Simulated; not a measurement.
# Lattice dynamics of MgCo3C (Pm-3m)

Task: relax MgCo3C (Pm-3m), then find its harmonic phonons.

Program: an electronic-structure code. Level of theory: DFT PBEsol, scalar-relativistic, plane waves, PAW; PAW set soft_1. Results are calculated unless marked as measured.

**1. Set-up**

Symmetry: Pm-3m, No. 221, cubic system. The conventional cell has a = 3.762 Å, b = 3.762 Å, c = 3.762 Å, α = 90.00°, β = 90.00°, γ = 90.00°. Nearest to Mg lie 12 Co at 2.66 Å. Co has 2 C at 1.88 Å and 4 Mg at 2.66 Å and 8 Co at 2.66 Å nearest. C has 6 Co at 1.88 Å nearest. Farther neighbours are not listed.

**2. A magnetic order at the starting cell, 5 atoms**

Phonons depend on the magnetic state, so simple orders are compared first, at the starting cell. This run starts ferromagnetic.

input.yaml reads:

```yaml
crystal:
  lattice:
    - [3.76239029, 0.0, 0.0]
    - [0.0, 3.76239029, 0.0]
    - [0.0, 0.0, 3.76239029]
  atoms:
    - { symbol: Mg, position: [0.0, 0.0, 0.0] }
    - { symbol: Co, position: [0.0, 0.5, 0.5], spin: 3.0 }
    - { symbol: Co, position: [0.5, 0.0, 0.5], spin: 3.0 }
    - { symbol: Co, position: [0.5, 0.5, 0.0], spin: 3.0 }
    - { symbol: C, position: [0.5, 0.5, 0.5] }
kpoints:
  mp_grid: { grid: [8, 8, 8] }
hamiltonian:
  xc: pbesol
  pseudopotentials: { kind: paw, paw: { folder: soft_1 }, xc_functional: pbe }
scf:
  occupations: { method: gaussian, width: 0.05 }
  max_iter: 100
output:
  forces: true
  stress: true
  eigenvalues: true
  populations: true
magnetization:
  spin_polarized: true
```

Started as:

```console
$ dft run input.yaml --threads 4 --pin off --max-ram 10240MiB --backend cpu --events-out ev --progress --plain --runs-dir out
```

Numbers of over 12 decimals in the logs are rounded to 6 here.

What it wrote:

```text
Engine: dft, aarch64-unknown-linux-gnu
Pseudopotentials: kind: paw
Pseudopotential: Mg, paw, valence charge 10, recommended cutoff 420 eV (normal), soft_1/Mg.paw
Pseudopotential: Co, paw, valence charge 17, recommended cutoff 420 eV (normal), soft_1/Co.paw
Pseudopotential: C, paw, valence charge 4, recommended cutoff 420 eV (normal), soft_1/C.paw
[...]
k-point 34 ↓: bands = [... 29 lower, 14.2517, 14.5103, 14.5103, 14.7974, 14.7974, 14.7974, 17.0227, 17.0227, ... 8 higher]
--- Löwdin populations: 5 sites ---
  site symbol       q [e]    m [muB]
     0     Mg      8.9426     0.0165
     1     Co     16.7135    -0.3849
     2     Co     16.7135    -0.3849
     3     Co     16.7135    -0.3849
     4      C      5.0094     0.0574
  spilling = 0.013963 (of n_electrons = 65.000000)
[key lines of the parts left out:]
SCF converged after 16 iterations
Magnetization: -1.0115 μB (31.9942 up, 33.0058 down)
Free energy (F): -17438.232910 eV
Fermi energy:    15.000561 eV
P = ⅓ Tr σ = -5.7422 GPa (-57.422 kbar)
```

Elapsed: 5.3 s, on 4 threads of Arm Neoverse V2, shared host; peak memory 0.47 GiB.

Numbers from this step:

```
magnetization          : -1.012 μB
absolute magnetization : 1.320 μB
site moments           : 0.02295, -0.3661, -0.3661, -0.3661, 0.03440 μB
pressure               : -5.742 GPa
volume per atom        : 10.65 Å³
gap on the k-mesh      : 0 eV
```

The cell carries a net spin moment of 1.01 μB and an absolute one of 1.32 μB.

**3. A magnetic order at the starting cell, 10 atoms**

Phonons depend on the magnetic state, so simple orders are compared first, at the starting cell. This run starts antiferromagnetic, q = (0.5, 0.5, 0.5).

System of this step: MgCo3C (Pm-3m). The structure is cubic, space group Pm-3m (No. 221). Conventional cell: a = 3.762 Å, b = 3.762 Å, c = 3.762 Å, α = 90.00°, β = 90.00°, γ = 90.00°. Mg has 12 Co at 2.66 Å nearest. Nearest to Co lie 2 C at 1.88 Å and 8 Co at 2.66 Å and 4 Mg at 2.66 Å. C has 6 Co at 1.88 Å nearest. Farther neighbours are not listed.

input.yaml, the sections that differ from step 2:

```yaml
crystal:
  lattice:
    - [3.76239029, 3.76239029, 0.0]
    - [3.76239029, 0.0, 3.76239029]
    - [3.76239029, 0.0, -3.76239029]
  atoms:
    - { symbol: Mg, position: [0.0, 0.0, 0.0] }
    - { symbol: Mg, position: [0.0, 0.5, 0.5] }
    - { symbol: Co, position: [0.5, 0.0, 0.5], spin: 3.0 }
    - { symbol: Co, position: [0.5, 0.5, 0.0], spin: -3.0 }
    - { symbol: Co, position: [0.0, 0.5, 0.0], spin: 3.0 }
    - { symbol: Co, position: [0.0, 0.0, 0.5], spin: -3.0 }
    - { symbol: Co, position: [0.5, 0.0, 0.0], spin: 3.0 }
    - { symbol: Co, position: [0.5, 0.5, 0.5], spin: -3.0 }
    - { symbol: C, position: [0.5, 0.25, 0.75] }
    - { symbol: C, position: [0.5, 0.75, 0.25] }
# kpoints, hamiltonian, scf, output, magnetization: as in step 2
```

What it wrote:

```text
[...]
Crystal: 10 atoms, lattice volume = 106.518 Å³
Basis set: ecut = 420 eV, 2085 PW (Γ), exchange–correlation on 72×72×72 points (8 copies of the dense FFT grid, shifted against one another)
Bands: 89, of which v1, the nominal top of the filled ones, is band 65 counted from 1 (64 counted from 0)
Symmetry: 12 space group operations
[...]
site symbol       q [e]    m [muB]
     0     Mg      8.9426     0.0128
     1     Mg      8.9426     0.0128
     2     Co     16.7138    -0.3928
     3     Co     16.7138    -0.3928
     4     Co     16.7138    -0.3928
     5     Co     16.7138    -0.3928
     6     Co     16.7138    -0.3928
     7     Co     16.7138    -0.3928
     8      C      5.0095     0.0581
     9      C      5.0095     0.0581
  spilling = 0.013946 (of n_electrons = 130.000000)
[key lines of the parts left out:]
SCF converged after 2 iterations
Magnetization: -2.0770 μB (63.9615 up, 66.0385 down)
Free energy (F): -34876.466064 eV
Fermi energy:    15.007215 eV
P = ⅓ Tr σ = -5.7140 GPa (-57.140 kbar)
```

Run time: 2.9 min. Hardware: 4 threads; peak memory 3.8 GiB; 11 min of CPU time.

The cell carries a net spin moment of 2.08 μB and an absolute one of 2.68 μB.

**4. A magnetic order at the starting cell, 10 atoms (run 2)**

Phonons depend on the magnetic state, so simple orders are compared first, at the starting cell. This run starts antiferromagnetic, q = (0, 0, 0.5).

input.yaml, the sections that differ from step 3:

```yaml
crystal:
  lattice:
    - [3.76239029, 0.0, 0.0]
    - [0.0, 3.76239029, 0.0]
    - [0.0, 0.0, 7.52478058]
  atoms:
    - { symbol: Mg, position: [0.0, 0.0, 0.0] }
    - { symbol: Mg, position: [0.0, 0.0, 0.5] }
    - { symbol: Co, position: [0.0, 0.5, 0.25], spin: 3.0 }
    - { symbol: Co, position: [0.0, 0.5, 0.75], spin: -3.0 }
    - { symbol: Co, position: [0.5, 0.0, 0.25], spin: 3.0 }
    - { symbol: Co, position: [0.5, 0.0, 0.75], spin: -3.0 }
    - { symbol: Co, position: [0.5, 0.5, 0.0], spin: 3.0 }
    - { symbol: Co, position: [0.5, 0.5, 0.5], spin: -3.0 }
    - { symbol: C, position: [0.5, 0.5, 0.25] }
    - { symbol: C, position: [0.5, 0.5, 0.75] }
kpoints:
  mp_grid: { grid: [8, 8, 4] }
# hamiltonian, scf, output, magnetization: as in step 3
```

What it wrote:

```text
[...]
Crystal: 10 atoms, lattice volume = 106.518 Å³
Basis set: ecut = 420 eV, 2065 PW (Γ), exchange–correlation on 54×54×108 points (8 copies of the dense FFT grid, shifted against one another)
Bands: 89, of which v1, the nominal top of the filled ones, is band 65 counted from 1 (64 counted from 0)
Symmetry: 8 space group operations
[...]
site symbol       q [e]    m [muB]
     0     Mg      8.9426     0.0165
     1     Mg      8.9426     0.0165
     2     Co     16.7135    -0.3849
     3     Co     16.7135    -0.3850
     4     Co     16.7135    -0.3849
     5     Co     16.7135    -0.3850
     6     Co     16.7135    -0.3849
     7     Co     16.7135    -0.3849
     8      C      5.0094     0.0574
     9      C      5.0094     0.0574
  spilling = 0.013962 (of n_electrons = 130.000000)
[key lines of the parts left out:]
SCF converged after 2 iterations
Magnetization: -2.0230 μB (63.9885 up, 66.0115 down)
Free energy (F): -34876.465819 eV
Fermi energy:    15.000510 eV
P = ⅓ Tr σ = -5.7419 GPa (-57.419 kbar)
```

Elapsed: 5.9 min, on 4 threads; peak memory 2.8 GiB.

The cell carries a net spin moment of 2.02 μB and an absolute one of 2.64 μB.

**5. A magnetic order at the starting cell, 10 atoms (run 3)**

Phonons depend on the magnetic state, so simple orders are compared first, at the starting cell. This run starts antiferromagnetic, q = (0.5, 0.5, 0).

input.yaml, the sections that differ from step 4:

```yaml
crystal:
  lattice:
    - [0.0, 0.0, -3.76239029]
    - [-3.76239029, -3.76239029, 0.0]
    - [-3.76239029, 3.76239029, 0.0]
  atoms:
    - { symbol: Mg, position: [0.0, 0.5, 0.5] }
    - { symbol: Mg, position: [0.0, 0.0, 0.0] }
    - { symbol: Co, position: [0.5, 0.25, 0.75], spin: -3.0 }
    - { symbol: Co, position: [0.5, 0.75, 0.25], spin: 3.0 }
    - { symbol: Co, position: [0.5, 0.25, 0.25], spin: -3.0 }
    - { symbol: Co, position: [0.5, 0.75, 0.75], spin: 3.0 }
    - { symbol: Co, position: [0.0, 0.0, 0.5], spin: -3.0 }
    - { symbol: Co, position: [0.0, 0.5, 0.0], spin: 3.0 }
    - { symbol: C, position: [0.5, 0.0, 0.5] }
    - { symbol: C, position: [0.5, 0.5, 0.0] }
kpoints:
  mp_grid: { grid: [8, 6, 6] }
# hamiltonian, scf, output, magnetization: as in step 4
```

What it wrote:

```text
[...]
Crystal: 10 atoms, lattice volume = 106.518 Å³
Basis set: ecut = 420 eV, 2077 PW (Γ), exchange–correlation on 54×72×72 points (8 copies of the dense FFT grid, shifted against one another)
Bands: 89, of which v1, the nominal top of the filled ones, is band 65 counted from 1 (64 counted from 0)
Symmetry: 4 space group operations
[...]
site symbol       q [e]    m [muB]
     0     Mg      8.9428    -0.0149
     1     Mg      8.9428    -0.0149
     2     Co     16.7132     0.4002
     3     Co     16.7132     0.4002
     4     Co     16.7132     0.4002
     5     Co     16.7132     0.4002
     6     Co     16.7143     0.3787
     7     Co     16.7143     0.3787
     8      C      5.0098    -0.0578
     9      C      5.0098    -0.0578
  spilling = 0.013949 (of n_electrons = 130.000000)
[key lines of the parts left out:]
SCF converged after 2 iterations
Magnetization: 2.0754 μB (66.0377 up, 63.9623 down)
Free energy (F): -34876.463709 eV
Fermi energy:    15.007180 eV
P = ⅓ Tr σ = -5.6996 GPa (-56.996 kbar)
```

It took 5 min on 4 threads; peak memory 4.7 GiB; 20 min of CPU time.

The cell carries a net spin moment of 2.08 μB and an absolute one of 2.69 μB.

**6. The orders compared**

An antiferromagnetic start is carried into the relaxation if it ends more than 3 meV per atom below the ferromagnetic start.

This step gave:

```
start carried on : ferromagnetic
```

Orders, by row:

| starting order | atoms | energy from the first start (meV/atom) | largest moment (μB) | gap on mesh (eV) | net moment of the cell (μB) | order kept |
| --- | --- | --- | --- | --- | --- | --- |
| ferromagnetic | 5 | 0 | 0.37 | 0 | -1.01 | yes |
| antiferromagnetic, q = (0.5, 0.5, 0.5) | 10 | 0 | 0.37 | 0 | -2.08 | no |
| antiferromagnetic, q = (0, 0, 0.5) | 10 | 0 | 0.37 | 0 | -2.02 | no |
| antiferromagnetic, q = (0.5, 0.5, 0) | 10 | 0.3 | 0.38 | 0 | 2.08 | no |

The start carried on is the ferromagnetic one.

[end of part 1 of 3]

[Logs are printed without paths, hosts, clocks, repeated set-up lines and the standing remarks that a program may print on its own settings, such as how far it seeks lower states.]

[Hosts, paths, dates, database ids (printed as entryN), source tags and the programs' standing remarks are cut or masked in the printed files.]
